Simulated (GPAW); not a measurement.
# Optical spectrum of CdTe, level by level

Aim: to see which settings the spectrum of CdTe depends on, and what each costs. The cell comes from an older database entry, whose edges can differ from later determinations, mostly by under a per cent.

Method: DFT, PBE, plane-wave PAW (GPAW data sets), scalar-relativistic, RPA, optical limit, in GPAW 26.7.0.

This is a report of a sequence of runs, with most program output left out.

The database entry behind the starting cell differs from later determinations by our own check (an axis about 1.1 % short against later determinations), so it need not match the best structure at ambient conditions.

## (1) The structure

The structure is cubic, space group F-43m (No. 216). The conventional cell has a = 6.410 Å, b = 6.410 Å, c = 6.410 Å, α = 90.00°, β = 90.00°, γ = 90.00°. Nearest to Te lie 4 Cd at 2.78 Å. Nearest to Cd lie 4 Te at 2.78 Å. Farther neighbours and most contacts between anions are not listed.

As a file:

```xyz
2
Lattice="0.0000 3.2050 3.2050 3.2050 0.0000 3.2050 3.2050 3.2050 0.0000" Properties=species:S:1:pos:R:3 pbc="T T T"
Te    4.8075    4.8075    4.8075
Cd    0.0000    0.0000    0.0000
```

## (2) Bands for the response

At the fixed density, many empty bands are solved on the mesh of the response, since the spectrum sums over them.

This step: DFT, PBE, plane-wave PAW (GPAW data sets), scalar-relativistic, bands at fixed density (GPAW 26.7.0).

nscf.py

```python
from ase.dft.bandgap import bandgap
from gpaw import GPAW, FermiDirac

calc = GPAW('gs.gpw').fixed_density(kpts={'size': (11, 11, 11), 'gamma': True}, nbands=52, convergence={'bands': 46},
                                    occupations=FermiDirac(0.001), txt='nscf.txt')
print('gap (eV)', bandgap(calc, output=None)[0])
print('direct gap (eV)', bandgap(calc, direct=True, output=None)[0])
print('top band over the Fermi level (eV)', min(calc.get_eigenvalues(kpt=k)[45] for k in range(len(calc.get_ibz_k_points()))) - calc.get_fermi_level())
calc.write('full.gpw', mode='all')
```

The run is started by

```console
OMP_NUM_THREADS=1 python nscf.py
```

The job ended after 2.3 min (1 thread of Arm Neoverse V1, shared host; peak memory 0.26 GiB).

Numbers from this step:

```
gap on the k-mesh      : 0.8713 eV
direct gap on the mesh : 0.8713 eV
```

## (3) Dielectric function, RPA

Local fields let the induced charge screen the field inside the cell, which as a rule lowers ε, most along directions where the density is uneven.

This step: DFT, PBE, plane-wave PAW (GPAW data sets), scalar-relativistic, RPA, optical limit (GPAW 26.7.0).

df.py

```python
from gpaw.response.df import DielectricFunction

df = DielectricFunction('full.gpw', frequencies={'type': 'nonlinear', 'domega0': 0.03, 'omega2': 8},
                        ecut=70,
                        eta=0.12,
                        nbands=46,
                        txt='df.txt')
for direction in ['x']:
    df.get_dielectric_function(xc='RPA', direction=direction, filename=f'df_{direction}.csv')
```

The run is started by

```console
OMP_NUM_THREADS=1 python df.py
```

It took 16 s on 1 thread; peak memory 0.4 GiB.

This step gave:

```
electronic dielectric constant ε∞, mean over x, y and z (by symmetry where fewer were run) : 8.175
```

The Im ε, E ∥ x has structure finer than the step of the table below, so its rows give means over 0.5 eV, whole bins alone (the curve runs from 0 to 14.0 eV). Peaks (eV: height): 2.66: 8.06, 3.22: 8.83, 4.61: 12.6, 5.08: 10.6, 6.33: 6.66.

Sum at mesh points, not converged in k; values under the direct gap are tails of Lorentzian lines. Im ε, E ∥ x against photon energy; means over each step:

```tsv
photon energy (eV)	Im ε, E ∥ x
0.5	0.360
1.0	1.27
1.5	1.89
2.0	2.49
2.5	5.25
3.0	6.56
3.5	6.43
4.0	6.90
4.5	10.6
5.0	9.71
5.5	5.41
6.0	6.09
6.5	5.52
7.0	3.71
7.5	3.13
8.0	2.32
8.5	1.86
9.0	1.52
9.5	1.24
10.0	1.26
10.5	0.932
11.0	0.932
11.5	0.901
12.0	0.783
12.5	0.650
13.0	0.704
13.5	0.703
```

## (4) ALDA kernel with scissors of 2 eV

ALDA on top of RPA lets exchange and correlation respond too.

This step: DFT, PBE, plane-wave PAW (GPAW data sets), scalar-relativistic, linear-response TDDFT with the ALDA kernel, optical limit (GPAW 26.7.0).

Changes to df.py since step 3:

```diff
@@ -6,4 +6,5 @@
                         nbands=46,
+                        eshift=2,
                         txt='df.txt')
 for direction in ['x']:
-    df.get_dielectric_function(xc='RPA', direction=direction, filename=f'df_{direction}.csv')
+    df.get_dielectric_function(xc='ALDA', direction=direction, filename=f'df_{direction}.csv')
```

The run is started by

```console
OMP_NUM_THREADS=1 python df.py
```

Wall time 26 s (1 thread); peak memory 1 GiB.

Read-outs, printed or worked out from the files:

* electronic dielectric constant ε∞, mean over x, y and z (by symmetry where fewer were run): 5.862
* main peak of Im epsilon, first axis: 6.572 eV

The Im ε has structure finer than the step of the table below, so its rows give means over 0.25 eV, whole bins alone (the curve runs from 0 to 14.0 eV). Peaks (eV: height): base run 2.663: 8.06, 3.220: 8.83, 4.607: 12.6, 5.077: 10.6, 6.334: 6.66; ALDA kernel with scissors of 2 eV 4.654: 8.76, 5.221: 9.67, 6.548: 13.8, 7.788: 6.89.

The runs together. Im ε against photon energy; means over each step:

```tsv
photon energy (eV)	base run	ALDA kernel with scissors of 2 eV
0.25	0.0910	0.00926
0.50	0.280	0.0189
0.75	1.24	0.0292
1.00	1.32	0.0409
1.25	0.784	0.0547
1.50	2.26	0.0718
1.75	1.90	0.0949
2.00	2.55	0.130
2.25	3.26	0.193
2.50	5.03	0.369
2.75	6.71	1.34
3.00	6.03	1.41
3.25	8.10	0.876
3.50	5.92	2.39
3.75	6.22	2.07
4.00	7.03	2.76
4.25	7.54	3.56
4.50	11.2	5.59
4.75	11.0	7.27
5.00	10.0	6.68
5.25	7.61	8.85
5.50	4.80	6.48
5.75	6.00	6.87
6.00	5.93	7.77
6.25	6.32	8.54
6.50	5.62	12.6
6.75	4.07	11.5
7.00	3.74	10.3
7.25	3.55	7.54
7.50	3.26	4.97
7.75	2.38	6.35
8.00	2.39	6.27
8.25	2.11	6.60
8.50	1.85	5.63
8.75	1.66	4.12
9.00	1.53	3.82
9.25	1.35	3.62
9.50	1.20	3.24
9.75	1.31	2.38
10.00	1.29	2.38
10.25	1.02	2.12
10.50	0.921	1.86
10.75	0.905	1.70
11.00	0.951	1.57
11.25	0.896	1.37
11.50	0.891	1.23
11.75	0.912	1.36
12.00	0.776	1.28
12.25	0.693	1.02
12.50	0.645	0.951
12.75	0.650	0.954
13.00	0.711	1.01
13.25	0.722	0.948
13.50	0.716	0.922
13.75	0.635	0.895
```

ε∞ goes from 8.17 to 5.86, at about the same cost with the bands' step included (this step alone took 26 s, against 16 s). Kernel and scissors change together here, so their effects are mixed.

## (5) Summary of results

| Item | Value |
| --- | --- |
| electronic dielectric constant ε∞, mean over x, y and z (by symmetry where fewer were run) (RPA) | 8.17 |

ε∞ moves in “ALDA kernel with scissors of 2 eV” (-28 %). On the mesh the gap is 0.87 eV and the least direct gap 0.87 eV. In the base spectrum excitons and phonon-assisted transitions are missing; PBE gaps are as a rule too small, which pulls the onset down and ε∞ up. Spin-orbit coupling is left out although heavy atoms are present. In this version of GPAW the matrix elements of the optical limit are incomplete, which can lower ε − 1 by up to a tenth where first-row anions or d states rule, and shift it by more in d metals. In the base run the sum runs over mesh points 0.15 Å⁻¹ apart with no interpolation, so peaks are partly noise of the mesh; over so small a direct gap single mesh points weigh heavily, so ε∞, n and their changes from run to run can be far off.

[Machine, clock and banner lines and Python warnings are left out of the logs.]

[Logs are printed without paths, hosts, clocks, repeated set-up lines and the standing remarks that a program may print on its own settings, such as how far it seeks lower states.]

[Hosts, paths, dates, database ids (printed as entryN), source tags and the programs' standing remarks are cut or masked in the printed files.]
